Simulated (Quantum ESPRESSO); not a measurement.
# Near-edge structure at the O K edge of CaO (Lime, Fm-3m)

Aim: the near-edge shape at the O K edge of CaO (Lime, Fm-3m), and what the core hole does to it.

Main program and level: Quantum ESPRESSO 7.5; X-ray absorption near-edge structure, plane-wave PAW PBE, one-electron final states by a Lanczos continued fraction.

## 1. The starting structure

Symmetry: Fm-3m, No. 225, cubic system. Conventional cell: a = 4.813 Å, b = 4.813 Å, c = 4.813 Å, α = 90.00°, β = 90.00°, γ = 90.00°. Nearest to Ca lie 6 O at 2.41 Å. O has 6 Ca at 2.41 Å nearest. Farther neighbours and most contacts between anions are not listed.

As a file:

```cif
data_structure
_symmetry_space_group_name_H-M 'Fm-3m'
_symmetry_Int_Tables_number 225
_cell_length_a 4.8130
_cell_length_b 4.8130
_cell_length_c 4.8130
_cell_angle_alpha 90.000
_cell_angle_beta 90.000
_cell_angle_gamma 90.000
_cell_volume 111.49
loop_
_atom_site_label
_atom_site_type_symbol
_atom_site_symmetry_multiplicity
_atom_site_Wyckoff_symbol
_atom_site_fract_x
_atom_site_fract_y
_atom_site_fract_z
_atom_site_occupancy
Ca1 Ca 4 a 0.00000 0.00000 0.00000 1
O1 O 4 b 0.50000 0.00000 0.00000 1
```

## 2. Ground state of the crystal

The ground state comes first: it tells whether the system has a gap, which decides how the excited electron is treated.

The PAW data sets are made with ld1.x, with reconstruction data.

scf.in

```
&control
   calculation='scf', prefix='x', pseudo_dir='../pp', outdir='tmp', tprnfor=.true.
/
&system
   ibrav=0, nat=2, ntyp=2, nbnd=12
   ecutwfc=50, ecutrho=360
   occupations='smearing', smearing='mv', degauss=0.015
/
&electrons
   conv_thr=2.0e-08, electron_maxstep=120
   mixing_beta=0.5
/
ATOMIC_SPECIES
Ca 1.0 Ca.pbe-spn-kjpaw.UPF
Oa 1.0 O.pbe-n-kjpaw.UPF
CELL_PARAMETERS angstrom
  0.00000000 2.40650000 2.40650000
  2.40650000 0.00000000 2.40650000
  2.40650000 2.40650000 0.00000000
ATOMIC_POSITIONS crystal
Ca   0.00000000 0.00000000 0.00000000
Oa   0.50000000 0.50000000 0.50000000
K_POINTS automatic
10 10 10 0 0 0
```

Started as:

```sh
$ OMP_NUM_THREADS=1 mpirun --oversubscribe --bind-to none -np 8 pw.x -nk 8 -in scf.in > scf.out
```

Log:

```text
     [... banner and references ...]
using ibrav=0 with symmetry is DISCOURAGED, use correct ibrav instead

     G-vector sticks info
     --------------------

     Using Slab Decomposition

     bravais-lattice index     =            0
     lattice parameter (alat)  =       6.4313  a.u.
     unit-cell volume          =     188.0980 (a.u.)^3
     number of atoms/cell      =            2
     number of atomic types    =            2
     number of electrons       =        16.00
     number of Kohn-Sham states=           12
     kinetic-energy cutoff     =      50.0000  Ry
     charge density cutoff     =     360.0000  Ry
     scf convergence threshold =      2.0E-08
     mixing beta               =       0.5000
     number of iterations used =            8  plain     mixing
     Exchange-correlation= SLA  PW   PBX  PBC
                           (   1   4   3   4   0   0   0)

     celldm(1)=   6.431314  celldm(2)=   0.000000  celldm(3)=   0.000000
     celldm(4)=   0.000000  celldm(5)=   0.000000  celldm(6)=   0.000000

     crystal axes: (cart. coord. in units of alat)
               a(1) = (   0.000000   0.707107   0.707107 )
               a(2) = (   0.707107   0.000000   0.707107 )
               a(3) = (   0.707107   0.707107   0.000000 )

     reciprocal axes: (cart. coord. in units 2 pi/alat)
               b(1) = ( -0.707107  0.707107  0.707107 )
               b(2) = (  0.707107 -0.707107  0.707107 )
               b(3) = (  0.707107  0.707107 -0.707107 )

     PseudoPot. #1 for Ca:     Pseudo is Projector augmented-wave + core cor, Zval = 10.0

     ../pp/O.pbe-n-kjpaw.UPF
     Pseudo is Projector augmented-wave + core cor, Zval =  6.0
     Shape of augmentation charge: PSQ
     Using radial grid of 1095 points,  4 beta functions with:
                l(1) =   0
                l(2) =   0
                l(3) =   1
                l(4) =   1
     Q(r) pseudized with 0 coefficients

     atomic species   valence    mass     pseudopotential
     Ca               10.00     1.00000     Ca( 1.00)
     Oa                6.00     1.00000     O ( 1.00)

     48 Sym. Ops., with inversion, found

   Cartesian axes

     site n.     atom                  positions (alat units)
         1        Ca     tau(   1) = (   0.0000000   0.0000000   0.0000000  )
         2        Oa     tau(   2) = (   0.7071068   0.7071068   0.7071068  )

     number of k points=    47  Marzari-Vanderbilt smearing, width (Ry)=  0.0150
                       cart. coord. in units 2pi/alat
        k(    1) = (   0.0000000   0.0000000   0.0000000), wk =   0.0020000
        k(    2) = (   0.0707107   0.0707107  -0.0707107), wk =   0.0160000
        k(    3) = (   0.1414214   0.1414214  -0.1414214), wk =   0.0160000
        k(    4) = (   0.2121320   0.2121320  -0.2121320), wk =   0.0160000
        k(    5) = (   0.2828427   0.2828427  -0.2828427), wk =   0.0160000
[...]
k(   45) = (  -0.1414214  -0.4242641   0.7071068), wk =   0.0480000
        k(   46) = (  -0.0707107  -0.3535534   0.6363961), wk =   0.0480000
        k(   47) = (  -0.7071068   0.2828427   0.0000000), wk =   0.0240000

     Dense  grid:    21595 G-vectors     FFT dimensions: (  40,  40,  40)

     Smooth grid:     9089 G-vectors     FFT dimensions: (  30,  30,  30)

     Initial potential from superposition of free atoms

     starting charge      15.9951, renormalised to      16.0000
     Starting wfcs are   12 randomized atomic wfcs
     Checking if some PAW data can be deallocated...

     per-process dynamical memory:    24.0 Mb

     Self-consistent Calculation

     iteration #  1     ecut=    50.00 Ry     beta= 0.50
     Davidson diagonalization with overlap
     ethr =  1.00E-02,  avg # of iterations = 10.1

     total energy              =    -175.17054302 Ry
     estimated scf accuracy    <       0.61051905 Ry

     iteration #  2     ecut=    50.00 Ry     beta= 0.50
[...]
estimated scf accuracy    <       0.00000002 Ry

     iteration # 18     ecut=    50.00 Ry     beta= 0.50
     Davidson diagonalization with overlap
     ethr =  1.31E-10,  avg # of iterations =  4.0

     End of self-consistent calculation

          k = 0.0000 0.0000 0.0000 (  1139 PWs)   bands (ev):

   -29.9169 -10.6817 -10.6817 -10.6817  -7.7638   7.7479   7.7479   7.7479
    12.4418  13.9778  13.9778  13.9778

          k = 0.0707 0.0707-0.0707 (  1125 PWs)   bands (ev):

   -29.9075 -10.8183 -10.6867 -10.6867  -7.6208   7.3899   7.6111   7.6111
    12.8982  13.9434  14.1472  14.1472

          k = 0.1414 0.1414-0.1414 (  1122 PWs)   bands (ev):

   -29.8825 -11.1298 -10.7001 -10.7001  -7.2916   6.6255   7.2827   7.2827
    13.8400  14.0658  14.6145  14.6145

          k = 0.2121 0.2121-0.2121 (  1125 PWs)   bands (ev):

   -29.8515 -11.4557 -10.7165 -10.7165  -6.9420   5.8612   6.9225   6.9225
    14.1526  15.1333  15.2561  15.2561

          k = 0.2828 0.2828-0.2828 (  1125 PWs)   bands (ev):

   -29.8262 -11.6885 -10.7295 -10.7295  -6.6882   5.3234   6.6591   6.6591
    14.5534  15.8433  15.8433  15.9614

          k =-0.3536-0.3536 0.3536 (  1158 PWs)   bands (ev):

[...]
k = 0.1414-0.0000 0.0000 (  1127 PWs)   bands (ev):

[...]
k = 0.2121 0.0707-0.0707 (  1124 PWs)   bands (ev):

[...]
k =-0.2828-0.4243 0.4243 (  1125 PWs)   bands (ev):

[...]
k =-0.2121-0.3536 0.3536 (  1125 PWs)   bands (ev):

[...]
k =-0.1414-0.2828 0.2828 (  1125 PWs)   bands (ev):

[...]
k =-0.0707-0.2121 0.2121 (  1119 PWs)   bands (ev):

[...]
k = 0.0000-0.1414 0.1414 (  1129 PWs)   bands (ev):

[...]
k = 0.2828-0.0000 0.0000 (  1130 PWs)   bands (ev):

[...]
k = 0.0000-0.2828 0.2828 (  1119 PWs)   bands (ev):

[...]
k = 0.4950 0.0707-0.0707 (  1119 PWs)   bands (ev):

[...]
k = 0.5657-0.0000 0.0000 (  1126 PWs)   bands (ev):

[...]
k = 0.0000-0.5657 0.5657 (  1128 PWs)   bands (ev):

[...]
k =-0.7071 0.0000 0.0000 (  1106 PWs)   bands (ev):

[...]
k = 0.2828 0.1414 0.0000 (  1118 PWs)   bands (ev):

[...]
k = 0.3536 0.2121-0.0707 (  1124 PWs)   bands (ev):

[...]
k = 0.4243 0.1414-0.0000 (  1120 PWs)   bands (ev):

[...]
k = 0.0000-0.2828 0.4243 (  1126 PWs)   bands (ev):

[...]
k =-0.0707-0.4950 0.6364 (  1123 PWs)   bands (ev):

[...]
k = 0.0000-0.4243 0.5657 (  1120 PWs)   bands (ev):

[...]
k =-0.7071 0.1414 0.0000 (  1124 PWs)   bands (ev):

[...]
k =-0.1414-0.4243 0.7071 (  1123 PWs)   bands (ev):

   -29.7937 -11.3339 -11.0078 -10.9029  -7.0889   6.1575   6.7168   6.8539
    13.3936  14.9694  16.2053  16.9281

          k =-0.0707-0.3536 0.6364 (  1122 PWs)   bands (ev):

   -29.7886 -11.2757 -11.0577 -10.9459  -7.0974   6.2771   6.6798   6.7449
    14.1355  14.1459  16.2218  17.0822

          k =-0.7071 0.2828 0.0000 (  1130 PWs)   bands (ev):

   -29.7858 -11.1473 -11.0812 -11.0338  -7.1872   6.5553   6.5869   6.8310
    13.2695  14.8710  16.0942  17.5957

     the Fermi energy is     9.9627 ev

!    total energy              =    -175.47637139 Ry
     total all-electron energy =     -1511.594279 Ry
     estimated scf accuracy    <          2.9E-10 Ry
     smearing contrib. (-TS)   =      -0.00000000 Ry
     internal energy E=F+TS    =    -175.47637139 Ry

     The total energy is F=E-TS. E is the sum of the following terms:
     one-electron contribution =     -24.08543662 Ry
     hartree contribution      =      20.91132200 Ry
     xc contribution           =     -19.79170464 Ry
     ewald contribution        =     -82.93439277 Ry
     one-center paw contrib.   =     -69.57615936 Ry

     convergence has been achieved in  18 iterations

     Forces acting on atoms (cartesian axes, Ry/au):

     atom    1 type  1   force =    -0.00000000    0.00000000    0.00000000
     atom    2 type  2   force =    -0.00000000   -0.00000000    0.00000000

     Total force =     0.000000     Total SCF correction =     0.000000

     XML data file, charge density, pseudopotentials, collected wavefunctions

=------------------------------------------------------------------------------=
   JOB DONE.
=------------------------------------------------------------------------------=
```

It took 5.6 s on 8 MPI ranks of Arm Neoverse V2, shared host; peak memory 0.07 GiB; 44 s of CPU time.

Absorbing atoms carry a label of their own (element plus a letter or digit), as the spectrum program needs them as separate species.

The mesh shows a gap of 3.66 eV, so the hole is first treated in a charged cell, without the excited electron.

## 3. Spectrum without a core hole, O atom 2

Without a hole the spectrum is the empty density of states of the right symmetry on the absorber, weighted by matrix elements. It needs only the small cell and serves as the baseline.

The absorber has 6 Ca at 2.41 Å (octahedral, site symmetry m-3m).

xspectra.in

```
&input_xspectra
   calculation='xanes_dipole', edge='K'
   prefix='x', outdir='tmp', xiabs=2, xe0=9.5766
   xonly_plot=.false., x_save_file='xanes.sav'
   xniter=3000, xcheck_conv=20, xerror=0.005
   xcoordcrys=.false., xepsilon(1)=1, xepsilon(2)=0, xepsilon(3)=0
/
&plot
   xnepoint=413, xemin=-10, xemax=45, terminator=.true., cut_occ_states=.true.
   xgamma=0.4
/
&pseudos
   filecore='../O.wfc'
/
&cut_occ
   cut_desmooth=0.1, cut_stepl=0.05, cut_stepu=0.05, cut_ierror=1e-5
/
8 8 8 0 0 0
```

Started as:

```sh
$ OMP_NUM_THREADS=1 mpirun --oversubscribe --bind-to none -np 8 xspectra.x -nk 8 -in xspectra.in > xspectra.out
```

Log:

```text
     [... banner and references ...]
Reading input_file

     calculation: xanes_dipole

     xepsilon  [cartesian coordinates]:   1.000000   0.000000   0.000000

     xonly_plot: FALSE
        => complete calculation: Lanczos + spectrum plot

     filecore (core-wavefunction file): ../O.wfc

     main plot parameters:
        cut_occ_states: TRUE
        gamma_mode:  constant
        -> using xgamma [eV]:  0.40
        xemin [eV]: -10.00
        xemax [eV]:  45.00
        xnepoint:  413
        xe0 [eV]:   9.576600 (energy zero read in input file)

[...]
Results of STEP 1 successfully written in x_save_file
     x_save_file name:
     ->  xanes.sav
     x_save_file version:  2

     ... End STEP 1 ...

     ... Begin STEP 2 ...

     The spectrum is calculated using the following parameters:
        xe0 [eV]:    9.5766
        the occupied states are elimintate from the spectrum
        xemin [eV]: -10.00
        xemax [eV]:  45.00
        xnepoint:  413
        constant broadening parameter [eV]:    0.400
        Core level energy [eV]:  -543.1
         (from electron binding energy of neutral atoms in X-ray data booklet)

     Cross-section successfully written in xanes.dat

     ... End STEP 2 ...

                                END JOB XSpectra
```

The job ended after 7.8 s (8 MPI ranks; peak memory 0.08 GiB; 62 s of CPU time).

The O K spectrum, O atom 2, no core hole (energy from the lowest empty level; intensity scaled to a mean of 1 over the first 20 eV; the points at xe0, where the cut of filled states can leave a spike, are interpolated):

```csv
E (eV),intensity
-2.00,0.05
-1.25,0.07
-0.50,0.10
0.25,0.18
1.00,0.37
1.75,0.80
2.50,1.30
3.25,1.92
4.00,1.99
4.75,1.70
5.50,1.63
6.25,2.13
7.00,1.69
7.75,1.26
8.50,0.81
9.25,0.90
10.00,1.23
10.75,1.47
11.50,0.99
12.25,0.75
13.00,0.62
13.75,0.85
14.50,1.06
15.25,0.42
16.00,0.45
16.75,0.43
17.50,0.46
18.25,0.52
19.00,0.41
19.75,0.42
20.50,0.60
21.25,0.91
22.00,0.99
22.75,1.11
23.50,1.51
24.25,3.15
25.00,1.83
25.75,0.91
26.50,0.54
27.25,0.42
28.00,0.32
28.75,0.38
29.50,0.54
30.25,0.59
31.00,0.73
31.75,0.87
```

Main maxima below 24 eV (height): 3.8 eV (2.17), 5.0 eV (1.72), 6.5 eV (2.28), 10.5 eV (1.64), 14.3 eV (1.16) and 22.5 eV (1.18). A K edge sees empty p states on the absorber.

## 4. Another broadening

The final state's lifetime shortens with energy, so measured features broaden above the edge; the saved Lanczos coefficients are redrawn with a width that grows.

xspectra_plot.in

```
&input_xspectra
   calculation='xanes_dipole', edge='K'
   prefix='x', outdir='tmp', xiabs=2, xe0=9.5766
   xonly_plot=.true., x_save_file='xanes.sav'
   xniter=3000, xcheck_conv=20, xerror=0.005
   xcoordcrys=.false., xepsilon(1)=1, xepsilon(2)=0, xepsilon(3)=0
/
&plot
   xnepoint=413, xemin=-10, xemax=45, terminator=.true., cut_occ_states=.true.
   gamma_mode='variable', gamma_energy(1)=4, gamma_energy(2)=25, gamma_value(1)=0.3, gamma_value(2)=2.5
/
&pseudos
   filecore='../O.wfc'
/
&cut_occ
   cut_desmooth=0.1, cut_stepl=0.05, cut_stepu=0.05, cut_ierror=1e-5
/
8 8 8 0 0 0
```

Started as:

```sh
$ OMP_NUM_THREADS=1 xspectra.x -in xspectra_plot.in > xspectra_plot.out
```

Log:

```text
     [... banner and references ...]
Reading input_file
     -------------------------------------------------------------------------

     calculation: xanes_dipole

     xonly_plot: TRUE
        => only the spectrum plot

     main plot parameters:
        cut_occ_states: TRUE
        gamma_mode:  variable
        -> first, constant up to point ( 4.00, 0.30) [eV]
        -> then, linear up to point (25.00, 2.50) [eV]
        -> finally, constant up to xemax
        xemin [eV]: -10.00
        xemax [eV]:  45.00
        xnepoint:  413
[...]
xemin [eV]: -10.00
        xemax [eV]:  45.00
        xnepoint:  413
        energy-dependent broadening parameter:
         -> first, constant up to point ( 4.00, 0.30) [eV]
         -> then, linear up to point (25.00, 2.50) [eV]
         -> finally, constant up to xemax
        Core level energy [eV]:  -543.1
         (from electron binding energy of neutral atoms in X-ray data booklet)

     Cross-section successfully written in xanes.dat

     -------------------------------------------------------------------------
                                END JOB XSpectra
     -------------------------------------------------------------------------
[key lines of the parts left out:]
Fermi level [eV]:   7.7479
```

Run time: 4 s. Hardware: 1 MPI rank; peak memory 0.06 GiB.

With a Lorentzian half width 0.3 eV up to 4 eV, rising linearly to 2.5 eV at 25 eV (counted from xe0, 1.8 eV below the zero used here), the maxima are 3.7 eV (2.05), 6.3 eV (1.81) and 10.5 eV (1.13).

## 5. Supercell without a hole, the energy reference

The photon energy needs a difference of total energies, so the cell and mesh of the coming hole run are first run without a hole.

scf.in

```
&control
   calculation='scf', prefix='x', pseudo_dir='../pp', outdir='tmp', tprnfor=.true.
/
&system
   ibrav=0, nat=12, ntyp=2, nbnd=52
   ecutwfc=50, ecutrho=360
   occupations='fixed'
/
&electrons
   conv_thr=1.2e-07, electron_maxstep=120
   mixing_beta=0.5
/
ATOMIC_SPECIES
Ca 1.0 Ca.pbe-spn-kjpaw.UPF
O 1.0 O.pbe-n-kjpaw.UPF
CELL_PARAMETERS angstrom
  4.81300000 -2.40650000 2.40650000
  2.40650000 2.40650000 4.81300000
  -2.40650000 -4.81300000 2.40650000
ATOMIC_POSITIONS crystal
Ca   0.00000000 0.00000000 0.00000000
Ca   0.33333333 0.33333333 0.00000000
Ca   0.16666667 0.16666667 0.50000000
Ca   0.66666667 0.66666667 0.00000000
Ca   0.50000000 0.50000000 0.50000000
Ca   0.83333333 0.83333333 0.50000000
O    0.08333333 0.58333333 0.75000000
O    0.41666667 0.91666667 0.75000000
O    0.25000000 0.75000000 0.25000000
O    0.75000000 0.25000000 0.75000000
O    0.58333333 0.08333333 0.25000000
O    0.91666667 0.41666667 0.25000000
K_POINTS automatic
4 4 3 0 0 0
```

Started as:

```sh
$ OMP_NUM_THREADS=1 mpirun --oversubscribe --bind-to none -np 8 pw.x -nk 8 -in scf.in > scf.out
```

Log:

```text
     [... banner and references ...]
[banner, memory and clock lines left out]
Found identity + (  0.3333  0.3333  0.0000) symmetry
     This is a supercell, fractional translations are disabled
     using ibrav=0 with symmetry is DISCOURAGED, use correct ibrav instead

     G-vector sticks info

     bravais-lattice index     =            0
     lattice parameter (alat)  =      11.1394  a.u.
     unit-cell volume          =    1128.5880 (a.u.)^3
     number of atoms/cell      =           12
[...]
atom    2 type  1   force =     0.00003469   -0.00000000    0.00003469
     atom    3 type  1   force =    -0.00002201    0.00000000   -0.00002201
[...]
atom   11 type  2   force =     0.00001660   -0.00000008    0.00000074
     atom   12 type  2   force =    -0.00000074   -0.00000008   -0.00001660

     Total force =     0.000093     Total SCF correction =     0.000118
     SCF correction compared to forces is large: reduce conv_thr to get better values

     XML data file, charge density, pseudopotentials, collected wavefunctions
[key lines of the parts left out:]
!    total energy              =   -1052.85820902 Ry
convergence has been achieved in  24 iterations
```

Run time: 89 s. Hardware: 8 MPI ranks; peak memory 0.21 GiB; 12 min of CPU time.

Reference energy: -123397.727 eV with the cores included.

[end of part 1 of 3]

[Banner, clock and machine lines of the logs are left out without a mark of their own.]

[Logs are printed without paths, hosts, clocks, repeated set-up lines and the standing remarks that a program may print on its own settings, such as how far it seeks lower states.]

[Hosts, paths, dates, database ids (printed as entryN), source tags and the programs' standing remarks are cut or masked in the printed files.]

[Lists of maxima count a maximum above −3 eV only where it reaches 4 % of the highest in the window and stands out from its surroundings by 2 % of it (1.5 % where it reaches 55 %); shoulders and weaker maxima are passed over, and of the rest the first, up to two pre-edge ones and the few strongest are named.]
